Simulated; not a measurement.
# Ca_Ce in Cs2CeCl6 (P-3m1), charge 0, part 3 of 3

Aim: the structure, spin and electronic states of Ca_Ce in Cs2CeCl6 (P-3m1) with charge 0. The model is a cell of 54 host atoms with 1 Ce taken out and 1 Ca put in.

Plane-wave PAW DFT, PBEsol+U (5 eV) and PBE0; relaxation and single points of a defect supercell.

So far, integral of the absolute spin density (μB): step 3 (single point) 2.13.

In doubt: a hybrid run on one k-point, which bears on gaps, levels and energies; where a d or f shell is part filled, a hybrid can land on a higher state, so the values of those runs are not to be relied on; a part-filled 4f shell, where there is one, can sit in one of many states, so energies may not be the lowest and differences between runs may mislead; derivatives with an open 4f shell can jump between states, which bears on forces and vibrations.

## Step 4: Levels and charges at this geometry, PBE0

Level of this step: plane-wave PAW DFT, PBE0; single point of a supercell; PAW set soft_1.

Exact exchange opens the gap and lessens the self-interaction that spreads bound carriers; this run is a single point, since a relaxation would cost many times more. This run also reports how far each state near the gap is spread, and the spin density at the nuclei.

The sampling is now the zone centre alone.

Input file q0_M2.hyb/input.yaml:

```yaml
crystal:
  checkpoint: "../q0_M2.relax_smeared.run"
  host: checkpoint
basis:
  ecutwfc: 420
  xc_grid: 2
hamiltonian:
  xc: pbe0
  pseudopotentials: { kind: paw, paw: { folder: soft_1 } }
kpoints:
  mp_grid: { grid: [1, 1, 1] }
magnetization:
  spin_polarized: true
  initial_magnetization: 2
  spin_locking: { lock_magnetization: hard }
scf:
  occupations: { method: fermi_dirac, width: 0.01 }
  max_iter: 100
output:
  forces: true
  charged_corrections:
    epsilon: [3.27, 3.27, 3.08]
    static_epsilon: [9.02, 9.02, 7.33]
    defect_position: [0.333333, 0.666667, 0.5]
  eigenvalues: true
  eigenstates: { localisation: true }
  populations: true
  efg: {}
  write_density: true
  write_potential: true
  volumetric_format: npy
checkpoint:
  write: "../q0_M2.hyb.run"
  compress: false
  write_wavefunctions: false
  write_every: 100000
```

Started as:

```
$ dft run input.yaml --threads 8 --pin off --max-ram 17899MiB --backend cpu --events-out ev --progress --plain --runs-dir out
```

Numbers of over 12 decimals in the logs are rounded to 6 here.

The program printed:

```text
[...]
Ce: projections on atomic orbitals take those of the free atom [Kr 4d10] 4f1 5s2 5p6 5d1 6s2, of charge +0.00 (hamiltonian.pseudopotentials.projection_atoms); the dataset's partial waves leave at most 1.3e-5 of an orbital's norm unspanned inside its sphere
[...]
Crystal: 54 atoms, lattice volume = 1724.988 Å³
Basis set: ecut = 420 eV, 33845 PW (Γ), exchange–correlation on 180×180×162 points (8 copies of the dense FFT grid, shifted against one another)
Bands: 270, of which v1, the nominal top of the filled ones, is band 215 counted from 1 (214 counted from 0)
Symmetry: 1 space group operations
[...]
k-points: 1
[...]
Starting moments: Σ|m| = 2 μB on 4 of 54 sites
[...]
atom  53  Cl V_zz =   +26.833133   η = 0.0970   by run symmetry: allowed
[...]
--- Band table (eV) ---
[...]
--- Löwdin populations: 54 sites ---
  site symbol       q [e]    m [muB]
     0     Cs      8.2042     0.0000
     1     Cs      8.2019     0.0010
[...]
4     Cs      8.2065     0.0004
[...]
10     Cl      7.3580     0.4849
[...]
13     Cl      7.3427     0.5091
  [... 1 atom left out ...]
    15     Cl      7.7353     0.0007
[...]
27     Cs      8.2066     0.0004
  [... 1 atom left out ...]
    29     Cs      8.2101    -0.0010
  [... 4 atoms left out ...]
    34     Ca      8.3354    -0.0047
  [... 10 atoms left out ...]
    45     Cl      7.3572     0.4859
  [... 3 atoms left out ...]
    49     Cl      7.7354     0.0007
  [... 2 atoms left out ...]
    52     Cl      7.3418     0.5102
  [... 1 atom left out ...]
  spilling = 0.003180 (of n_electrons = 430.000000)
[key lines of the parts left out:]
Magnetization: 2.0000 μB (216.0000 up, 214.0000 down)
Free energy (F): -141807.464035 eV
Fermi energy:    2.792624 (↑ 3.187127, ↓ 2.790117) eV
```

It took 5.4 min on 8 threads of Arm Neoverse V2, shared host; peak memory 4.8 GiB.

Under PBE0 at the zone centre alone the largest force component on this structure is 0.15 eV/Å, so it isn't at rest in these settings.

Under PBE0 at the zone centre alone, the highest filled state is spin down, spread over 3 of 54 atoms, and the lowest empty one, 2.84 eV above it, is spin down, spread over 3 of 54 atoms.

The largest moments in the atoms' spheres: Cl53 0.43, Cl14 0.43, Cl46 0.41, Cl11 0.41, Ca35 0.00, Cl43 0.00 μB.

Contact couplings A = (2/3) μ0 ge μB gN μN ρs / (2S h), for each element's most abundant magnetic isotope:

| atom | isotope | distance from the centre (Å) | contact spin density (e/Å³) | A (MHz) |
| --- | --- | --- | --- | --- |
| Cl46 | 35Cl | 2.62 | 0.940 | 30.5 |
| Cl11 | 35Cl | 2.61 | 0.936 | 30.4 |
| Cl14 | 35Cl | 2.47 | 0.845 | 27.4 |
| Cl53 | 35Cl | 2.46 | 0.840 | 27.3 |
| Cs3 | 133Cs | 6.19 | 0.0594 | 2.6 |

Spin density in the ac plane at fractional y = 0.667, through the centre, with atoms of Cs and Ce and Cl and Ca within 0.45 Å of it.

Ten even steps from '0' (0.00 e/Å³) to '9' (0.21 e/Å³), each cell a mean:
```
000000000000000000000000000000000000
000000000000000000000000000000000000
000000000000000000000000000000000000
000000000000000000000000000000000000
000000000000000000000000000000000000
000000000000000000000000000000000000
000000000000000000000000000000000000
000000000000000001111000000000000000
000000000000000003663100000000000000
000000000000000003994100000000000000
000000000000000000010000000000000000
000000000000000001100000000000000000
000000000000000000000000000000000000
000000000000000000000000000000000000
000000000000000000000000000000000000
000000000000000000000000000000000000
000000000000000000000000000000000000
000000000000000000000000000000000000
000000000000000000000000000000000000
000000000000000000000000000000000000
000000000000000000000000000000000000
000000000000000000000000000000000000
000000000000000000000000000000000000
000000000000000000000000000000000000
```
Columns run along a (12.9 Å), rows up along c (12.0 Å). Atoms in or near the plane, at fractional coordinates: Cs at (0.01, 0.13), Cs at (0.68, 0.36), Ce at (0.34, 0.00), Cl at (0.15, 0.38), Cl at (0.50, 0.12), Cs at (0.01, 0.62), Cs at (0.67, 0.87), Ca at (0.32, 0.50), Cl at (0.17, 0.88).

## Step 5: Summary of results

| Item | Value |
| --- | --- |
| charge | 0 |
| total moment | 2.00 μB, locked in the input |
| energy gained in the first finished relaxation of this state as set up | 0.71 eV, from the randomly displaced start |
| largest displacement from the ideal sites (PBEsol+U (5 eV)) | 0.86 Å |
| neighbours of Ca35 (PBEsol+U (5 eV)) | Cl 2.57, Cl 2.57, Cl 2.68, Cl 2.68, Cl 2.73, Cl 2.73 Å |
| move of Ca35 off its site | 0.38 Å |
| highest filled state at the first k-point (PBEsol+U (5 eV), one point at (¼, ¼, ¼)) | spin down, spread over 3 of 54 atoms |
| lowest empty state at the first k-point (PBEsol+U (5 eV), one point at (¼, ¼, ¼)) | 0.66 eV above it, spin down, spread over 3 of 54 atoms |
| largest moment in an atom's sphere (PBEsol+U (5 eV), one point at (¼, ¼, ¼)) | 0.41 μB on Cl53, 2.5 Å from the centre; 3 others come within a tenth of that |
| largest contact hyperfine coupling (PBEsol+U (5 eV), one point at (¼, ¼, ¼)) | 25 MHz (35Cl, Cl46) |
| highest filled state at the first k-point (PBE0, zone centre alone) | spin down, spread over 3 of 54 atoms |
| lowest empty state at the first k-point (PBE0, zone centre alone) | 2.84 eV above it, spin down, spread over 3 of 54 atoms |
| largest moment in an atom's sphere (PBE0, zone centre alone) | 0.43 μB on Cl53, 2.5 Å from the centre; 3 others come within a tenth of that |
| largest contact hyperfine coupling (PBE0, zone centre alone) | 31 MHz (35Cl, Cl46) |

At charge 0 the cell relaxes by 0.71 eV from its start (a figure that depends in part on that start) in its first finished relaxation; after the last one (PBEsol+U (5 eV)) atoms stand up to 0.86 Å from the ideal sites; at the first k-point (PBEsol+U (5 eV), one point at (¼, ¼, ¼)) the highest filled state is spread over 3 of 54 atoms and the lowest empty one lies 0.66 eV above it. The energy fell by 0.709 eV from the randomly displaced start; against the sites as typed, Cl14 ends farthest off, by 0.86 Å, once the mean shift is taken out. Fixed occupations did not converge here, and a width of 0.01 eV did. Limits (PBEsol+U (5 eV) results): one k-point off the zone centre stands for the whole zone; gap and trapping depend on the U chosen (Ce f 5.0 eV); spin–orbit coupling, which can matter with heavy atoms, is left out.

[Logs are printed without paths, hosts, clocks, repeated set-up lines and the standing remarks that a program may print on its own settings, such as how far it seeks lower states.]

[Hosts, paths, dates, database ids (printed as entryN), source tags and the programs' standing remarks are cut or masked in the printed files.]

[A defect's name tells the site on which it was built; relaxed atoms can leave that site.]

[For some hosts the program warned that the k-mesh of the response run may be too coarse for force constants and the static dielectric constant; such warnings are not shown here.]
